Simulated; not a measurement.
Consider WO3 (Pm-3m).

```xyz
4
Lattice="0.0000 -3.8062 0.0000 0.0000 0.0000 3.8062 -3.8062 0.0000 0.0000" Properties=species:S:1:pos:R:3 pbc="T T T"
W     0.0000    0.0000    0.0000
O    -1.9031    0.0000    0.0000
O     0.0000    0.0000    1.9031
O     0.0000   -1.9031    0.0000
```

The cell and positions are those that the Materials Project relaxed with its own functionals (PBE, PBE+U or r2SCAN), kept fixed. The program's search for lower electronic states was switched off, so nothing shows that the state found is the lowest. Spin-orbit coupling is left out unless a run names it. PAW set soft_2, made with PBE.

A constrained-RPA run (non-magnetic LDA; W t2g + anion p, bands v9 to c3, 4×4×4 mesh, medium accuracy) builds 12 functions on bands 13 eV wide, with 18.0 electrons in the window. The bare on-site interaction is 14.6 eV and the bare J 0.65 eV.

Q: What U and J survive the screening?

On the W t2g shell, U = 6.70 eV (46 % of the bare value), U′ = 5.69 eV, J = 0.51 eV.

The parent state is non-magnetic and the interaction static (zero frequency); U depends on the window and the orbitals, so it belongs to this model alone. Spin-orbit coupling, which is strong for atoms this heavy, is left out. A window that holds the anion p bands defines a model with explicit ligands; its U belongs to that model and is not the U of DFT+U.

Run time: 45 s on 4 threads of Intel Xeon Platinum 8559C (Emerald Rapids), shared host (SCF and constrained RPA, LDA, WO3, 4 atoms, k-mesh 6×6×6, cutoff 420 eV, screening k-mesh 4×4×4).

[Paths, hosts, dates, memory and timing lines, banners, echoed tables and standing remarks are left out of the program output.]

[Logs are printed without paths, hosts, clocks, repeated set-up lines and the standing remarks that a program may print on its own settings, such as how far it seeks lower states.]

[Runs of the session that timed out or met a known fault of the program may be left out.]

[Hosts, paths, dates, database ids (printed as entryN), source tags and the programs' standing remarks are cut or masked in the printed files.]
